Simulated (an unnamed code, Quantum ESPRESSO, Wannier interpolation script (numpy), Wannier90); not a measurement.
# GaFe3: Hall response at cheaper and tighter settings, part 3 of 3

Cheaper and tighter settings are run for GaFe3. Which results move, and what do they cost?

unnamed code; PBE, plane waves, spinors with spin–orbit coupling; Wannier interpolation.

So far. Step 8 (Self-consistent run, the unnamed code): Against the run before, the free energy moves by -132 meV an atom. Step 9 (Wannier functions): The run wrote the overlaps, projections and energies for the next step.

### 10. Sums over the zone

Level of this step: Wannier interpolation of PBE plane-wave DFT on spinors with spin-orbit coupling, norm-conserving fully relativistic potentials; rigid bands, intrinsic parts; majority spin along the axis (Wannier interpolation script (numpy)).

The script again builds its own model from the overlaps and sums it.

berry.in reads:

```
seed = w
model = projections
fermi_energy = 17.66998
temperature = 300
threads = 8
electrons = 27
moments = -0.000 -0.000 -0.033  -0.000 -0.000 2.380  0.000 0.000 2.100  0.000 0.000 2.100
meshes = 30 30 30  65 65 65  95 95 95
reduce_mesh = true
outer_window = 7.17 64.74
frozen_window = 7.17 21.67
subspace_iterations = 15
spread_steps = 150
start = atomic
broadening = 0.05
plane = -0.0 -0.5 -0.5  0 1 0  0 0 1
plane_points = 61
node_window = 0.2
node_mesh = 10
tight_binding_limit = true
bands_file = bands.tsv
path = 0 0 0  0.5 0 0.5  0.625 0.25 0.625  0.375 0.375 0.75  0 0 0  0.5 0.5 0.5
check_window = 1.5
```

Started as:

```sh
$ python berry.py berry.in
```

The program printed:

```text
Wannier interpolation of Berry-phase quantities

 bands 176, functions 62, k-points 125 (5 5 5), neighbours 8
 states in the outer window: 118 to 141; frozen: 32 to 39
 subspace: Omega_I = 38.5736 A^2 after 15 iterations; least singular value of the projections 9.03e-02; spread descent 20 steps; share on the trial orbitals 0.9895
 total spread 63.9561 A^2
   n      centre (A)                     spread (A^2)
   1    0.0000    0.0000    0.0000     1.1968
   2    0.0000    0.0000    0.0000     1.1794
   3    0.0000    0.0000    0.0000     1.2997
   4    0.0000    0.0000    0.0000     1.2945
   5    0.0000    0.0000    0.0000     1.2997
   6    0.0000    0.0000    0.0000     1.2945
[...]
sums are averaged over 16 operations of the point group (8 with time reversal)
 Fermi level of the model for 27 electrons at 300 K: 17.6472 eV (-23 meV from the typed one)

 bands on the path within 1.5 eV of the Fermi level: miss against the run's own, r.m.s. 3.1 meV, largest 55 meV (2071 levels)
 model ready after 81 s

 anomalous Hall conductivity at the Fermi level (S/cm)
   mesh            T = 0: yz          zx          xy    |  T: yz          zx          xy       seconds   points summed
   30   30   30          0.0         0.0     -1458.9  |         0.0         0.0     -1139.2      42.9     27000
   65   65   65          0.0         0.0     -1633.0  |         0.0         0.0     -1146.1      39.9     24500
   95   95   95          0.0         0.0     -1517.7  |         0.0         0.0     -1160.5     113.1     68750
 mesh 30 30 30: spin Hall z:xy x:yz y:zx    -415.7      14.6      62.9; orbital    2033.8    2036.7    1945.2; Nernst   0.000   0.000   1.084
 mesh 65 65 65: spin Hall z:xy x:yz y:zx    -414.8      15.0      60.2; orbital    2018.0    2024.6    1930.2; Nernst   0.000   0.000   1.154
 mesh 95 95 95: spin Hall z:xy x:yz y:zx    -415.5      21.2      55.3; orbital    2023.6    2029.8    1936.3; Nernst   0.000   0.000   1.104
 without the off-diagonal position elements, mesh 65 65 65, at T:         0.0         0.0     -1144.1
 largest part removed by the averaging on the shifted mesh 30 30 30 (noise of model and mesh): ahc 13, shc 22, ohc 13

 at the Fermi level, T = 300 K: states below 27.000, density of states 4.462 /eV a cell
 anomalous Nernst conductivity yz zx xy (A/(m K)):     0.000     0.000     1.104
 plasma energies xx yy zz (eV):    4.904    4.904    4.884
 spin moment of the model (muB):    0.000    0.000    6.665
 orbital moment about the atoms (muB):   0.0000   0.0000   0.2423
 spin Hall conductivity ((hbar/e) S/cm); rows current, columns field
   x         0.0        0.0        0.0
             0.0        0.0       21.2
             0.0      -55.3        0.0
   y         0.0        0.0      -21.2
             0.0        0.0        0.0
            55.3        0.0        0.0
   z         0.0     -415.5        0.0
           415.5        0.0        0.0
             0.0        0.0        0.0
 orbital (atom-centred) Hall conductivity ((hbar/e) S/cm); rows current, columns field
   x         0.0        0.0        0.0
             0.0        0.0     2029.8
             0.0    -1936.3        0.0
   y         0.0        0.0    -2029.8
             0.0        0.0        0.0
          1936.3        0.0        0.0
   z         0.0     2023.6        0.0
         -2023.6        0.0        0.0
             0.0        0.0        0.0
[...]
curvature map on 61 x 61 points: largest |Omega| x y z (A^2)      544.5      369.4      353.0

 touching points of neighbouring bands within 0.2 eV: 40 found (32 s; the search isn't exhaustive)
    k (fractional)              lower band  E-EF (eV)  Chern number
   0.3149   0.2984  -0.3867       27      -0.119 line or unresolved
   0.0117   0.3189   0.3306       26       0.095 line or unresolved
   0.3189   0.0117   0.3306       26       0.095 line or unresolved
   0.4123  -0.3052  -0.2825       26      -0.144 line or unresolved
  -0.3052   0.4123  -0.2825       26      -0.144 line or unresolved
  -0.2721  -0.3149   0.4130       26      -0.147 line or unresolved
   0.4058   0.1177  -0.4765       26      -0.157 line or unresolved
   0.1177   0.4058  -0.4765       26      -0.157 line or unresolved
   0.4037   0.0084   0.4121       29       0.085 line or unresolved
   0.0084   0.4037   0.4121       29       0.085 line or unresolved
  -0.0865  -0.3958  -0.4823       29       0.150 line or unresolved
  -0.3958  -0.0865  -0.4823       29       0.150 line or unresolved
   0.0394   0.4920  -0.4685       29      -0.052 line or unresolved
   0.4920   0.0394  -0.4685       29      -0.052 line or unresolved
  -0.0732   0.4054   0.3322       26      -0.092 line or unresolved
   0.4054  -0.0732   0.3322       26      -0.092 line or unresolved
   0.4173   0.4173   0.0000       29      -0.009 line or unresolved
  -0.1564   0.4375   0.0000       27      -0.038 line or unresolved
   0.4375  -0.1564   0.0000       27      -0.038 line or unresolved
  -0.0109  -0.0109   0.3576       26       0.101 line or unresolved
   0.4049  -0.0811   0.3238       29       0.068 line or unresolved
  -0.0811   0.4049   0.3238       29       0.068 line or unresolved
  -0.4123  -0.4123   0.0000       28      -0.007 line or unresolved
   0.0109   0.3685   0.0000       26       0.101 line or unresolved
   0.3685   0.0109   0.0000       26       0.101 line or unresolved
   0.1360  -0.3732  -0.4062       28      -0.156 line or unresolved
  -0.3732   0.1360  -0.4062       28      -0.156 line or unresolved
   0.3570  -0.0447   0.4440       29      -0.040 line or unresolved
  -0.0447   0.3570   0.4440       29      -0.040 line or unresolved
   0.4096   0.4096   0.0000       28       0.015 line or unresolved
  -0.0447  -0.4887  -0.4017       29      -0.040 line or unresolved
  -0.4887  -0.0447  -0.4017       29      -0.040 line or unresolved
   0.3085   0.3045  -0.3870       27      -0.117 line or unresolved
   0.4329   0.1732   0.0000       26      -0.038 line or unresolved
   0.1732   0.4329   0.0000       26      -0.038 line or unresolved
   0.2346   0.2346  -0.2073       27      -0.019 line or unresolved
  -0.3407  -0.0154  -0.3562       26       0.043 line or unresolved
  -0.0154  -0.3407  -0.3562       26       0.043 line or unresolved
   0.4375   0.4375  -0.4061       27      -0.038 line or unresolved
  -0.1070   0.4331   0.3262       27      -0.171 line or unresolved

 done after 369 s
```

Elapsed: 6.2 min, on 8 threads of Arm Neoverse V1, shared host; peak memory 2.3 GiB.

Counting electrons on the dense mesh moves the Fermi energy by -23 meV from the typed one; the mesh and smearing of the self-consistent run and the miss of the model all enter. All sums of the script use the moved value.

The model follows the run's bands within 1.5 eV of the Fermi energy to 3.1 meV r.m.s. and 55 meV at worst, inside the 50 and 400 meV that were set as limits.

On the meshes from coarse to fine the Hall conductivity along the spin axis at 300 K reads -1139, -1146 and -1161 S/cm. The last step changes it by about 1 %, so at the Fermi energy the sum has settled for this model.

On the meshes from coarse to fine the spin Hall component z:xy at 300 K reads -416, -415 and -416 (hbar/e) S/cm. The last step changes it by under 1 %, so at the Fermi energy the sum has settled for this model.

### 11. Trends

```tsv
run	Hall conductivity along the spin axis (S/cm)	spin Hall conductivity ((hbar/e) S/cm)	miss along the path near the Fermi energy, r.m.s. (eV)
860 eV, SCF 5×5×5, Wannier 4×4×4	-1093	-417	0.00856
980 eV, SCF 6×6×6, Wannier 4×4×4	-1123	-415	0.00904
1220 eV, SCF 8×8×8, Wannier 5×5×5	-1160	-416	0.00308
```

The runs together. The anomalous Hall conductivity by shift of the Fermi energy, zero at the neutral filling:

```tsv
shift of the Fermi energy (eV)	860 eV, SCF 5×5×5, Wannier 4×4×4 (S/cm)	980 eV, SCF 6×6×6, Wannier 4×4×4 (S/cm)	1220 eV, SCF 8×8×8, Wannier 5×5×5 (S/cm)
-1.50	-464	-599	-597
-1.35	-208	-313	-294
-1.20	-230	-328	-307
-1.05	-128	-106	-114
-0.95	-100	-280	-219
-0.80	-605	-782	-794
-0.65	-1429	-1545	-1527
-0.50	-610	-495	-515
-0.35	-834	-877	-847
-0.20	-267	-155	-125
-0.05	-837	-893	-924
0.00	-1093	-1123	-1160
0.05	-1041	-1075	-1074
0.20	-443	-453	-435
0.35	-409	-397	-396
0.50	-70.1	-54.7	-71.3
0.65	-140	-29.9	-48.4
0.80	-38.9	-30.9	-24.8
0.95	-36.4	-35	-48.2
1.05	-55.3	-67.4	-81.8
1.20	-0.9	-31.5	-29
1.35	535	490	479
1.50	1090	904	777
```

### 12. Results

```json
{
 "Hall conductivity along the spin axis, 860 eV, SCF 5×5×5, Wannier 4×4×4": "-1093 S/cm",
 "Hall conductivity along the spin axis, 980 eV, SCF 6×6×6, Wannier 4×4×4": "-1123 S/cm",
 "Hall conductivity along the spin axis, 1220 eV, SCF 8×8×8, Wannier 5×5×5": "-1160 S/cm"
}
```

**Reading.** From the first to the last of the runs compared the Hall conductivity along the spin axis goes from -1093 to -1160 S/cm; the last two runs differ by about 37, less than the last mesh step of their own sums (77), so at the Fermi energy no effect of these settings is shown. The key l_leaves_out is set in some of the runs alone, so the orbital Hall values in their logs rest on different operators. The spin Hall value goes -417 → -415 → -416. Some of the Wannier steps also ran the program's own minimisation, which isn't used in the sums. Even the last cutoff lies under the one recommended for the potentials. The net moment goes 6.48 → 6.61 → 6.62 μB, and the miss along the path 8.6 → 9.0 → 3.1 meV. Only the intrinsic part is computed; wherever there are carriers, scattering adds side-jump and skew parts of either sign. The typed magnetic state was kept.

Computed beside measured (sizes) at 200 K:

```tsv
run	computed (A/(m K))	measured	ratio
860 eV, SCF 5×5×5, Wannier 4×4×4	1.42	5.2	0.27
980 eV, SCF 6×6×6, Wannier 4×4×4	1.11	5.2	0.21
1220 eV, SCF 8×8×8, Wannier 5×5×5	0.818	5.2	0.16
```

How well it matches: The last run gives 0.16 of the measured value, a clear miss. The computed Nernst values are in doubt, as told above, and sizes hide their signs. Measured values hold side-jump and skew-scattering parts, disorder and temperature, and differ between samples; the intrinsic part is sensitive to where the functional puts states near the Fermi energy.

[Logs and program files are shortened in this print: banners, set-up blocks, solver, clock and traceback lines can be left out without a mark of their own.]

[Logs are printed without paths, hosts, clocks, repeated set-up lines and the standing remarks that a program may print on its own settings, such as how far it seeks lower states.]

[Hosts, paths, dates, database ids (printed as entryN), source tags and the programs' standing remarks are cut or masked in the printed files.]

[Where a cell is said to come from a database of computed structures, the database is the Materials Project.]

[Lattice constants of own cells that a recipe calls measured were typed without a cited source.]

[This study's Quantum ESPRESSO runs used version 7.5.]
